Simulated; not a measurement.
# Charge state 0 of V_Li (site 1) in Li2CdCl4 (Imma)

Aim: the structure, spin and electronic states of V_Li (site 1) in Li2CdCl4 (Imma) with charge 0. The model is a cell of 28 host atoms with 1 Li taken out.

Program: an electronic-structure code. Level of theory: plane-wave PAW DFT, PBEsol; relaxation and single points of a defect supercell. Results are calculated unless marked as measured.

## 1. The structure

The cell holds 27 atoms: 7 Li, 4 Cd and 16 Cl. Cell: a = 7.381 Å, b = 7.622 Å, c = 10.470 Å, α = 90.0°, β = 90.0°, γ = 90.0°. It derives from Li2CdCl4 (space group Imma). Nearest the centre at fractional (0.500, 0.250, 0.642): Cl13 at 2.37 Å, Cl17 at 2.37 Å, Cl15 at 2.41 Å, Cl18 at 2.41 Å, Cl20 at 4.20 Å, Cl25 at 4.20 Å, Cd11 at 4.20 Å, Cd9 at 4.20 Å.

Known beforehand: the electronic dielectric constant, (3.06, 3.23, 3.17), and the static one, (7.84, 7.61, 7.09), computed on the host (DFPT, PBEsol).

The cell's shortest repeat is 7.4 Å.

Spin is on, and the cell's moment is fixed at 1 μB.

## 2. Geometry, PBEsol

The atoms start from small random displacements, which break the site symmetry. Forces are taken at one point at (¼, ¼, ¼). The electron count is odd, so at least one spin is unpaired; this run locks the moment at 1 μB.

File q0_M1.relax/input.yaml:

```yaml
crystal:
  lattice:
    - [7.38107252, 0.0, 0.0]
    - [0.0, 7.62159507, 0.0]
    - [0.0, 0.0, 10.4702503]
  atoms:
    - { symbol: Li, position: [0.0, 0.75, 0.14211339] }
    - { symbol: Li, position: [0.25, 0.75, 0.75] }
    - { symbol: Li, position: [0.75, 0.25, 0.25] }
    - { symbol: Li, position: [0.25, 0.25, 0.25] }
    - { symbol: Li, position: [0.75, 0.75, 0.75] }
    - { symbol: Li, position: [0.0, 0.25, 0.85788661] }
    - { symbol: Li, position: [0.5, 0.75, 0.35788661] }
    - { symbol: Cd, position: [0.0, 0.0, 0.5] }
    - { symbol: Cd, position: [0.5, 0.5, 0.0] }
    - { symbol: Cd, position: [0.0, 0.5, 0.5] }
    - { symbol: Cd, position: [0.5, 0.0, 0.0] }
    - { symbol: Cl, position: [0.0, 0.01881219, 0.25516797] }
    - { symbol: Cl, position: [0.5, 0.51881219, 0.75516797] }
    - { symbol: Cl, position: [0.253108, 0.75, 0.99621889] }
    - { symbol: Cl, position: [0.753108, 0.25, 0.49621889] }
    - { symbol: Cl, position: [0.0, 0.48118781, 0.25516797] }
    - { symbol: Cl, position: [0.5, 0.98118781, 0.75516797] }
    - { symbol: Cl, position: [0.246892, 0.25, 0.49621889] }
    - { symbol: Cl, position: [0.746892, 0.75, 0.99621889] }
    - { symbol: Cl, position: [0.253108, 0.25, 0.00378111] }
    - { symbol: Cl, position: [0.753108, 0.75, 0.50378111] }
    - { symbol: Cl, position: [0.0, 0.51881219, 0.74483203] }
    - { symbol: Cl, position: [0.5, 0.01881219, 0.24483203] }
    - { symbol: Cl, position: [0.246892, 0.75, 0.50378111] }
    - { symbol: Cl, position: [0.746892, 0.25, 0.00378111] }
    - { symbol: Cl, position: [0.0, 0.98118781, 0.74483203] }
    - { symbol: Cl, position: [0.5, 0.48118781, 0.24483203] }
  host:
    repeats: [1, 1, 1]
    atoms:
      - { symbol: Li, position: [0.0, 0.75, 0.14211339] }
      - { symbol: Li, position: [0.5, 0.25, 0.64211339] }
      # ... 26 more atoms of the perfect host
basis:
  ecutwfc: 420
  xc_grid: 2
hamiltonian:
  xc: pbesol
  pseudopotentials: { kind: paw, paw: { folder: soft_1 }, xc_functional: pbe }
kpoints:
  mp_grid: { grid: [1, 1, 1], shift: [0.25, 0.25, 0.25] }
magnetization:
  spin_polarized: true
  initial_magnetization: 1
  spin_locking: { lock_magnetization: hard }
scf:
  occupations: { method: fixed }
  max_iter: 100
output:
  forces: true
  charged_corrections:
    epsilon: [3.06, 3.23, 3.17]
    static_epsilon: [7.84, 7.61, 7.09]
    defect_position: [0.5, 0.25, 0.642113]
relax:
  f_tol: 0.02
  max_steps: 80
  random_displacement: { seed: 7584 }
checkpoint:
  write: "../q0_M1.relax.run"
  compress: false
  write_wavefunctions: true
  write_every: 100000
```

On the command line:

```bash
> dft run input.yaml --threads 4 --pin off --max-ram 15073MiB --backend cpu --events-out ev --progress --plain --runs-dir out
```

Numbers of over 12 decimals in the logs are rounded to 6 here.

What it wrote:

```text
[... repeated set-up lines and file paths are left out, and long positions are rounded to six places ...]
Engine: dft, aarch64-unknown-linux-gnu
Pseudopotentials: kind: paw
Pseudopotential: Li, paw, valence charge 3, recommended cutoff 420 eV (normal), soft_1/Li.paw
Pseudopotential: Cd, paw, valence charge 20, recommended cutoff 420 eV (normal), soft_1/Cd.paw
Pseudopotential: Cl, paw, valence charge 7, recommended cutoff 420 eV (normal), soft_1/Cl.paw
Functional definition: PBEsol
  exchange = pbesol_x
  correlation = pbesol_c
Crystal: 27 atoms, lattice volume = 589.010 Å³
Basis set: ecut = 420 eV, 11523 PW (Γ), exchange–correlation on 100×108×144 points (8 copies of the dense FFT grid, shifted against one another)
Bands: 134, of which v1, the nominal top of the filled ones, is band 107 counted from 1 (106 counted from 0)
Symmetry: 1 space group operations
k-points: 1
Non-local potential: Li, projectors of the file, l = 0: 3, l = 1: 2, l = 2: 1
Non-local potential: Cd, projectors of the file, l = 0: 3, l = 1: 2, l = 2: 2, l = 3: 1
Non-local potential: Cl, projectors of the file, l = 0: 2, l = 1: 2, l = 2: 1
PAW form: soft (Blöchl's): semilocal exchange-correlation on the pseudo side does not see the compensation charge
PAW frozen core: Cd, regenerated for the run's functional, and the local potential with it (the file was generated under x = pbe(κ = 0.804, μ = 0.219515), c = pbe(β = 0.066725))
PAW frozen core: Cl, regenerated for the run's functional, and the local potential with it (the file was generated under x = pbe(κ = 0.804, μ = 0.219515), c = pbe(β = 0.066725))
PAW one-centre angular grid: Li, 110 points (default); XC on 64 Gauss nodes
PAW one-centre angular grid: Cd, 590 points (default); XC on 64 Gauss nodes
PAW one-centre angular grid: Cl, 110 points (default); XC on 64 Gauss nodes
Initial density: superposition of atomic densities (chi_scale 0.1, normalization cell, long waves kept (reshape's long-wave potential 0.27 eV rms))
Starting moments: Σ|m| = 1 μB on 27 of 27 sites
Initial wavefunctions: pseudopotential atomic-orbital guess
Functional: x = pbesol(κ = 0.804, μ = 0.123457), c = pbesol(β = 0.046)
SCF iter   1: F=—  HF=-51185.632546 eV  |F-HF|=—  |Δ(HF+E_count)|=         —  Δρ=4.16e-2 (↑3.77e-2 ↓4.16e-2)  dr2=5.26e1  dr2_m=1.93e-1  M=1.000 μB ∫|m|=1.027 μB  β_m=0.30  ethr=3.10e-3  ⟨swp⟩=4.0  Hψ=878  notcnv=0  defer=46
preconditioner: auto → Resta (q_TF=auto, 2.303 Å⁻¹)  ε∞=3.1  [insulator: Δε(μ)=0.255 eV  Ē_g=13.562 eV  n_scr=122 (ndim 8)  ℏωp=19.8 eV  f_vac=0.026  ε∞_Penn≈3.1]
spin=Collinear: Resta preconditioning applied to the charge; magnetization (m = ρ↑ − ρ↓) channel mixes plain (no charge-response kernel on spin).
SCF iter   2: F=—  HF=-51172.135391 eV  |F-HF|=—  |Δ(HF+E_count)|=    1.35e1  Δρ=2.22e-2 (↑1.81e-2 ↓2.22e-2)  dr2=1.50e1  dr2_m=1.38e-1  M=1.000 μB ∫|m|=1.027 μB  β_m=0.42  ethr=3.10e-3  ⟨swp⟩=3.0  Hψ=517  notcnv=0  defer=46
SCF iter   3: F=—  HF=-51168.674214 eV  |F-HF|=—  |Δ(HF+E_count)|=    3.46e0  Δρ=1.54e-2 (↑5.23e-3 ↓1.54e-2)  dr2=4.76e0  dr2_m=2.42e-1  M=1.000 μB ∫|m|=1.085 μB  β_m=0.37  ethr=3.10e-3  ⟨swp⟩=4.0  Hψ=456  notcnv=0  defer=51
SCF iter   4: F=—  HF=-51167.919968 eV  |F-HF|=—  |Δ(HF+E_count)|=   7.54e-1  Δρ=9.99e-3 (↑3.98e-3 ↓9.99e-3)  dr2=1.86e0  dr2_m=1.06e-1  M=1.000 μB ∫|m|=1.060 μB  β_m=0.69  ethr=2.23e-3  ⟨swp⟩=2.0  Hψ=289  notcnv=0  defer=51
SCF iter   5: F=—  HF=-51168.053789 eV  |F-HF|=—  |Δ(HF+E_count)|=   1.34e-1  Δρ=1.19e-2 (↑1.99e-3 ↓1.19e-2)  dr2=2.66e0  dr2_m=1.66e-1  M=1.000 μB ∫|m|=1.096 μB  β_m=0.57  ethr=8.75e-4  ⟨swp⟩=3.0  Hψ=415  notcnv=0  defer=51
SCF iter   6: F=—  HF=-51167.896606 eV  |F-HF|=—  |Δ(HF+E_count)|=   1.57e-1  Δρ=9.64e-3 (↑1.01e-3 ↓9.64e-3)  dr2=1.63e0  dr2_m=1.17e-1  M=1.000 μB ∫|m|=1.082 μB  β_m=0.77  ethr=8.75e-4  ⟨swp⟩=1.0  Hψ=254  notcnv=0  defer=51
SCF iter   7: F=—  HF=-51167.770582 eV  |F-HF|=—  |Δ(HF+E_count)|=   1.26e-1  Δρ=7.28e-3 (↑5.98e-4 ↓7.28e-3)  dr2=8.29e-1  dr2_m=6.89e-2  M=1.000 μB ∫|m|=1.069 μB  β_m=0.88  ethr=7.67e-4  ⟨swp⟩=1.5  Hψ=255  notcnv=0  defer=46
SCF iter   8: F=—  HF=-51167.725371 eV  |F-HF|=—  |Δ(HF+E_count)|=   4.52e-2  Δρ=5.67e-3 (↑5.93e-4 ↓5.67e-3)  dr2=4.86e-1  dr2_m=4.13e-2  M=1.000 μB ∫|m|=1.067 μB  β_m=0.80  ethr=3.89e-4  ⟨swp⟩=2.0  Hψ=226  notcnv=0  defer=49
SCF iter   9: F=—  HF=-51167.748682 eV  |F-HF|=—  |Δ(HF+E_count)|=   2.33e-2  Δρ=8.94e-3 (↑4.96e-4 ↓8.94e-3)  dr2=1.11e0  dr2_m=1.03e-1  M=1.000 μB ∫|m|=1.089 μB  β_m=0.61  ethr=2.28e-4  ⟨swp⟩=3.0  Hψ=306  notcnv=0  defer=51  recentre
SCF iter  10: F=—  HF=-51167.702298 eV  |F-HF|=—  |Δ(HF+E_count)|=   4.64e-2  Δρ=3.98e-3 (↑2.65e-4 ↓3.98e-3)  dr2=1.82e-1  dr2_m=2.14e-2  M=1.000 μB ∫|m|=1.062 μB  β_m=0.42  ethr=2.28e-4  ⟨swp⟩=2.5  Hψ=364  notcnv=0  defer=50
SCF iter  11: F=—  HF=-51167.698863 eV  |F-HF|=—  |Δ(HF+E_count)|=   3.43e-3  Δρ=3.61e-3 (↑1.32e-4 ↓3.61e-3)  dr2=1.74e-1  dr2_m=1.78e-2  M=1.000 μB ∫|m|=1.061 μB  β_m=0.57  ethr=8.55e-5  ⟨swp⟩=1.0  Hψ=222  notcnv=0  defer=48
SCF iter  12: F=—  HF=-51167.687726 eV  |F-HF|=—  |Δ(HF+E_count)|=   1.11e-2  Δρ=1.49e-3 (↑1.03e-4 ↓1.49e-3)  dr2=2.29e-2  dr2_m=3.05e-3  M=1.000 μB ∫|m|=1.062 μB  β_m=0.61  ethr=8.17e-5  ⟨swp⟩=1.5  Hψ=223  notcnv=0  defer=46
SCF iter  13: F=—  HF=-51167.687821 eV  |F-HF|=—  |Δ(HF+E_count)|=   9.57e-5  Δρ=2.52e-3 (↑1.11e-4 ↓2.52e-3)  dr2=7.61e-2  dr2_m=8.63e-3  M=1.000 μB ∫|m|=1.066 μB  β_m=0.81  ethr=1.07e-5  ⟨swp⟩=2.5  Hψ=300  notcnv=0  defer=51  recentre
SCF iter  14: F=—  HF=-51167.690384 eV  |F-HF|=—  |Δ(HF+E_count)|=   2.56e-3  Δρ=2.89e-3 (↑1.72e-4 ↓2.89e-3)  dr2=9.58e-2  dr2_m=1.12e-2  M=1.000 μB ∫|m|=1.061 μB  β_m=0.52  ethr=1.07e-5  ⟨swp⟩=2.5  Hψ=301  notcnv=0  defer=51
SCF iter  15: F=—  HF=-51167.689113 eV  |F-HF|=—  |Δ(HF+E_count)|=   1.27e-3  Δρ=2.52e-3 (↑5.31e-5 ↓2.52e-3)  dr2=7.98e-2  dr2_m=8.52e-3  M=1.000 μB ∫|m|=1.062 μB  β_m=0.76  ethr=1.07e-5  ⟨swp⟩=1.0  Hψ=222  notcnv=0  defer=49
SCF iter  16: F=—  HF=-51167.686467 eV  |F-HF|=—  |Δ(HF+E_count)|=   2.65e-3  Δρ=5.95e-4 (↑3.38e-5 ↓5.95e-4)  dr2=4.21e-3  dr2_m=4.76e-4  M=1.000 μB ∫|m|=1.063 μB  β_m=0.81  ethr=1.07e-5  ⟨swp⟩=1.5  Hψ=296  notcnv=0  defer=46
SCF iter  17: F=—  HF=-51167.685845 eV  |F-HF|=—  |Δ(HF+E_count)|=   6.22e-4  Δρ=1.47e-4 (↑2.24e-5 ↓1.47e-4)  dr2=3.14e-4  dr2_m=2.92e-5  M=1.000 μB ∫|m|=1.064 μB  β_m=0.83  ethr=1.98e-6  ⟨swp⟩=1.5  Hψ=255  notcnv=0  defer=46
SCF iter  18: F=—  HF=-51167.685847 eV  |F-HF|=—  |Δ(HF+E_count)|=   1.84e-6  Δρ=1.22e-4 (↑1.10e-5 ↓1.22e-4)  dr2=2.05e-4  dr2_m=2.00e-5  M=1.000 μB ∫|m|=1.064 μB  β_m=0.78  ethr=1.47e-7  ⟨swp⟩=1.0  Hψ=222  notcnv=0  defer=46
[...]
relax step  12: F+E_penalty+E_count = -51168.00020787 eV  Δ(F+E_penalty+E_count) = -1.978e-2 eV  max|allowed force component| = 7.191e-2 eV/Å  Δτ_max = 0.0570 Å  (9 SCF iters, accepted)
relax step  13: F+E_penalty+E_count = -51167.99503123 eV  Δ(F+E_penalty+E_count) = +5.177e-3 eV  max|allowed force component| = 8.700e-2 eV/Å  Δτ_max = 0.1000 Å  (7 SCF iters, dr2 threshold 2.24e-6 eV, rejected (line search))
SCF iter   1: F=—  HF=-51168.013005 eV  |F-HF|=—  |Δ(HF+E_count)|=         —  Δρ=1.51e-3 (↑1.28e-3 ↓1.51e-3)  dr2=3.87e-2  dr2_m=4.32e-4  M=1.000 μB ∫|m|=1.072 μB  β_m=0.30  ethr=1.37e-4  ⟨swp⟩=5.0  Hψ=669  notcnv=0  defer=51
SCF iter   2: F=—  HF=-51168.007180 eV  |F-HF|=—  |Δ(HF+E_count)|=   5.82e-3  Δρ=9.80e-4 (↑7.99e-4 ↓9.80e-4)  dr2=1.50e-2  dr2_m=2.42e-4  M=1.000 μB ∫|m|=1.071 μB  β_m=0.54  ethr=1.81e-5  ⟨swp⟩=3.0  Hψ=428  notcnv=0  defer=51
SCF iter   3: F=—  HF=-51168.005536 eV  |F-HF|=—  |Δ(HF+E_count)|=   1.64e-3  Δρ=1.79e-4 (↑1.45e-4 ↓1.79e-4)  dr2=5.08e-4  dr2_m=1.39e-5  M=1.000 μB ∫|m|=1.070 μB  β_m=0.77  ethr=7.03e-6  ⟨swp⟩=3.0  Hψ=533  notcnv=0  defer=51
SCF iter   4: F=—  HF=-51168.005664 eV  |F-HF|=—  |Δ(HF+E_count)|=   1.28e-4  Δρ=2.71e-5 (↑2.71e-5 ↓2.55e-5)  dr2=1.68e-5  dr2_m=1.44e-7  M=1.000 μB ∫|m|=1.070 μB  β_m=0.78  ethr=2.38e-7  ⟨swp⟩=2.0  Hψ=376  notcnv=0  defer=51
SCF iter   5: F=—  HF=-51168.005154 eV  |F-HF|=—  |Δ(HF+E_count)|=   5.10e-4  Δρ=1.07e-5 (↑1.07e-5 ↓1.03e-5)  dr2=2.51e-6  dr2_m=1.69e-8  M=1.000 μB ∫|m|=1.070 μB  β_m=0.88  ethr=7.88e-9  ⟨swp⟩=2.0  Hψ=434  notcnv=0  defer=46
SCF iter   6: F=—  HF=-51168.005156 eV  |F-HF|=—  |Δ(HF+E_count)|=   2.11e-6  Δρ=5.15e-6 (↑4.94e-6 ↓5.15e-6)  dr2=5.61e-7  dr2_m=2.21e-9  M=1.000 μB ∫|m|=1.070 μB  β_m=0.83  ethr=1.18e-9  ⟨swp⟩=2.0  Hψ=433  notcnv=0  defer=46
SCF iter   7: F=-51168.005156 eV  HF=-51168.005156 eV  |F-HF|=2.44e-8  |Δ(HF+E_count)|=   8.57e-8  Δρ=1.22e-6 (↑1.22e-6 ↓1.21e-6)  dr2=4.37e-8  dr2_m=4.81e-10  M=1.000 μB ∫|m|=1.070 μB  ethr=4.69e-11  ⟨swp⟩=3.0  Hψ=949  notcnv=0
SCF 14 converged in 7 iterations: F = -51168.005156 eV  dr2 = 4.37e-8
relax step  14: F+E_penalty+E_count = -51168.00515612 eV  Δ(F+E_penalty+E_count) = -4.948e-3 eV  max|allowed force component| = 1.968e-2 eV/Å  Δτ_max = 0.0415 Å  (7 SCF iters, accepted)
NSCF: frozen V_eff on 1 k-points
the band table was solved once a step of the walk had ended and its energy, with any forces and stress, was formed, with the checks that follow a solve (1576 applications of the Hamiltonian). They found nothing against the state; [...]
SCF converged after 7 iterations
Stability checked in part: among states of this total moment the steps that led to this state did not find it unstable. No probe was made; neither looks for a lower state of another moment (fixed_total_moment; see scf.lower_state_search)
Magnetization: 1.0000 μB (107.0000 up, 106.0000 down)
Absolute magnetization: 1.0704 μB (∫|ρ↑−ρ↓|, with the PAW one-centre terms)
Spin contamination: 0.0020 ħ² per cell (⟨S²⟩ above its minimum at these occupations)
Per-site moments (μB) at R_I (Å): [(-9.971467618126816e-5, 0.956689), (-0.000124546, 0.986172), (8.809628657573687e-5, 1.019247), [... 24 left out ...]
Free energy (F): -51168.005156 eV
Harris-Foulkes:  -51168.005156 eV  (|F-HF|=2.44e-8)
Internal energy: -51168.005156 eV  (E = F + TS)
E sigma→0 (E₀):  -51168.005156 eV
Fermi energy:    2.382714 (↑ 2.373412, ↓ 2.382714) eV
--- Per-component energies (eV) ---
  E_band       = -3175.301604
  E_kinetic    = 4317.370296
  E_local      = -24703.382824  (includes V_loc(G=0)·N_el)
  E_nonlocal   = 871.092318
  E_hartree    = 10730.246594
  E_xc         = -2384.123623
  E_vxc        = -2717.070194  (∫ρ·V_xc dr)
  E_paw        = -26550.307548  (= ΣΔE_a)
  E_vpaw       = -2403.793686  (= ΣTr[D̂ρ^β])
  E_aug_tail   = 0.004768  (compensation charges beyond the density's cutoff)
  E_ewald      = -13451.527896
  E_core_change = 2.622759  (= ΣΔE_core)
  E_smearing   = -0.000000  (= −TS)
  E_closure    = 0.000000  (closes the sum)
  Σ components = -51168.005156   (vs F -51168.005156, Δ=0.00e0)
--- Forces (eV/Å), atoms counted from 1 ---
  atom   1  Li     0.00027861     0.00069677    -0.01102200
  atom   2  Li     0.00687560    -0.00256611     0.00555780
  atom   3  Li    -0.01425691    -0.00143629     0.00305715
  atom   4  Li     0.01736325    -0.00052226    -0.00374273
  atom   5  Li    -0.01302796    -0.00056546     0.00133638
  atom   6  Li    -0.00134141     0.00215557    -0.00193862
  atom   7  Li    -0.00474208    -0.00080245    -0.00908035
  atom   8  Cd     0.00669847     0.00865008    -0.00683376
  atom   9  Cd    -0.00380673     0.01761420    -0.00642632
  atom  10  Cd     0.00203239    -0.00638975     0.00574541
  atom  11  Cd    -0.00534005    -0.01152340     0.00224143
  atom  12  Cl    -0.00192880     0.01115933     0.01772626
  atom  13  Cl    -0.00802017     0.00300810     0.01424668
  atom  14  Cl     0.00523927     0.00047103    -0.01967877
  atom  15  Cl     0.00312469    -0.00333672    -0.00589966
  atom  16  Cl     0.00051363    -0.00890589     0.00423016
  atom  17  Cl    -0.00937666    -0.00594387     0.01259359
  atom  18  Cl    -0.00910265    -0.01302908    -0.01566196
  atom  19  Cl     0.01598867    -0.00603455     0.01119718
  atom  20  Cl    -0.00458239    -0.00022200    -0.00391625
  atom  21  Cl     0.01694515     0.00934902    -0.00188809
  atom  22  Cl    -0.00536682     0.00871714     0.00635133
  atom  23  Cl     0.00390275    -0.00757682    -0.00162150
  atom  24  Cl    -0.00948237     0.00986325    -0.00909375
  atom  25  Cl     0.00590121    -0.00210102     0.00324814
  atom  26  Cl     0.00435286    -0.01002822     0.00311097
  atom  27  Cl     0.00117783     0.00931271     0.00622020
  max |Σ_I F_I| component: 5.89e-5 eV/Å
--- Band table (eV) ---
  k-point 0 ↑: bands = ["-97.8451", "-97.8440", "-97.4698", "-97.4635", [... 126 left out ...] "11.5270", "11.5886", "11.6805", "11.7283"]
  k-point 0 ↓: bands = ["-97.8435", "-97.8427", "-97.4692", "-97.4631", [... 126 left out ...] "11.5398", "11.6128", "11.7020", "11.7408"]
--- Relaxed structure (14 steps of the walk, 12 accepted, 0 SCFs on fresh bases) ---
  F+E_penalty+E_count = -51168.00515612 eV   max|allowed force component| = 1.968e-2 eV/Å
  atoms:
    - { symbol: Li, position: [0.000878, 0.749450, 0.147665] }
    - { symbol: Li, position: [0.217281, 0.750181, 0.749385] }
    - { symbol: Li, position: [0.751301, 0.250136, 0.259333] }
    - { symbol: Li, position: [0.251616, 0.249619, 0.259944] }
    - { symbol: Li, position: [0.788008, 0.749437, 0.751348] }
    - { symbol: Li, position: [0.001971, 0.249938, 0.855966] }
    - { symbol: Li, position: [0.501553, 0.750025, 0.364357] }
    - { symbol: Cd, position: [0.000351, 0.008645, 0.492998] }
    - { symbol: Cd, position: [0.500929, 0.505081, 0.004390] }
    - { symbol: Cd, position: [0.001731, 0.490586, 0.492828] }
    - { symbol: Cd, position: [0.501206, -0.005395, 0.004378] }
    - { symbol: Cl, position: [0.001290, 0.022776, 0.245186] }
    - { symbol: Cl, position: [0.502271, 0.573656, 0.752371] }
    - { symbol: Cl, position: [0.250871, 0.750533, 1.000760] }
    - { symbol: Cl, position: [0.755581, 0.250915, 0.495306] }
    - { symbol: Cl, position: [0.001535, 0.476172, 0.245101] }
    - { symbol: Cl, position: [0.502690, 0.925231, 0.752638] }
    - { symbol: Cl, position: [0.247108, 0.248785, 0.496114] }
    - { symbol: Cl, position: [0.751431, 0.749290, 0.999954] }
    - { symbol: Cl, position: [0.265213, 0.250175, -0.009971] }
    - { symbol: Cl, position: [0.763319, 0.749793, 0.499994] }
    - { symbol: Cl, position: [0.002729, 0.515288, 0.744475] }
    - { symbol: Cl, position: [0.501600, 0.019366, 0.246550] }
    - { symbol: Cl, position: [0.239401, 0.748791, 0.500375] }
    - { symbol: Cl, position: [0.737032, 0.249353, -0.011217] }
    - { symbol: Cl, position: [0.001969, 0.984547, 0.744343] }
    - { symbol: Cl, position: [0.501603, 0.480660, 0.246300] }
```

The job ended after 88 s (4 threads of Arm Neoverse V2, shared host; peak memory 1.1 GiB; 5.7 min of CPU time).

Relaxation path:

| step | energy less that of the first step (eV) | largest force component (eV/Å) |
| --- | --- | --- |
| 1 | 0.0000 | 0.5745 |
| 2 | -0.1866 | 0.2108 |
| 3 | -0.2217 | 0.0735 |
| 4 | -0.2329 | 0.0247 |
| 5 | -0.2341 | 0.0209 |
| 6 | -0.2347 | 0.0212 |
| 7 | -0.2382 | 0.0529 |
| 8 | -0.2481 | 0.0943 |
| 9 | -0.2675 | 0.1125 |
| 10 | -0.2946 | 0.1092 |
| 11 | -0.0966 | 1.4362 |
| 12 | -0.3144 | 0.0719 |
| 13 | -0.3092 | 0.0870 |
| 14 | -0.3193 | 0.0197 |

Relaxation steps 11, 13 were tried and not accepted.

The atoms that moved most (Å, from the sites as typed, ahead of the random displacement, the mean shift of all atoms taken out):

| atom | dx | dy | dz | length |
| --- | --- | --- | --- | --- |
| Cl17 | 0.008 | -0.425 | -0.016 | 0.425 |
| Cl13 | 0.005 | 0.420 | -0.019 | 0.420 |
| Li5 | 0.269 | -0.002 | 0.025 | 0.270 |
| Li2 | -0.253 | 0.003 | 0.004 | 0.253 |
| Cl25 | -0.084 | -0.003 | -0.147 | 0.169 |
| Cl20 | 0.078 | 0.003 | -0.134 | 0.155 |
| Li4 | 0.000 | -0.001 | 0.115 | 0.115 |
| Li3 | -0.002 | 0.003 | 0.108 | 0.108 |

The relaxed structure:

```xyz
27
Lattice="7.3811 0.0000 0.0000 0.0000 7.6216 0.0000 0.0000 0.0000 10.4703" Properties=species:S:1:pos:R:3 pbc="T T T"
Li    0.0065    5.7120    1.5461
Li    1.6038    5.7176    7.8462
Li    5.5454    1.9064    2.7153
Li    1.8572    1.9025    2.7217
Li    5.8163    5.7119    7.8668
Li    0.0145    1.9049    8.9622
Li    3.7020    5.7164    3.8149
Cd    0.0026    0.0659    5.1618
Cd    3.6974    3.8495    0.0460
Cd    0.0128    3.7390    5.1600
Cd    3.6994   -0.0411    0.0458
Cl    0.0095    0.1736    2.5672
Cl    3.7073    4.3722    7.8775
Cl    1.8517    5.7203   10.4782
Cl    5.5770    1.9124    5.1860
Cl    0.0113    3.6292    2.5663
Cl    3.7104    7.0517    7.8803
Cl    1.8239    1.8961    5.1944
Cl    5.5464    5.7108   10.4698
Cl    1.9576    1.9067   -0.1044
Cl    5.6341    5.7146    5.2351
Cl    0.0201    3.9273    7.7948
Cl    3.7023    0.1476    2.5814
Cl    1.7670    5.7070    5.2391
Cl    5.4401    1.9005   -0.1174
Cl    0.0145    7.5038    7.7935
Cl    3.7024    3.6634    2.5788
```

The largest force component ends at 0.0197 eV/Å, within the tolerance of 0.02 eV/Å. The energy fell by 0.32 eV, counted from the randomly displaced start.

Neighbours of the ideal centre at the end:

| atom | distance (Å) |
| --- | --- |
| Cl18 | 2.413 |
| Cl15 | 2.433 |
| Cl13 | 2.724 |
| Cl17 | 2.732 |
| Cl25 | 4.029 |
| Cl20 | 4.034 |
| Cd9 | 4.262 |
| Cd11 | 4.263 |
| Li6 | 4.304 |

Among the atoms that came to bonding distance: Cl17–Cl13 2.68 Å (from 3.52).

(Continued in part 2 of 2.)

[Logs are printed without paths, hosts, clocks, repeated set-up lines and the standing remarks that a program may print on its own settings, such as how far it seeks lower states.]

[Hosts, paths, dates, database ids (printed as entryN), source tags and the programs' standing remarks are cut or masked in the printed files.]

[A defect's name tells the site on which it was built; relaxed atoms can leave that site.]

[For some hosts the program warned that the k-mesh of the response run may be too coarse for force constants and the static dielectric constant; such warnings are not shown here.]
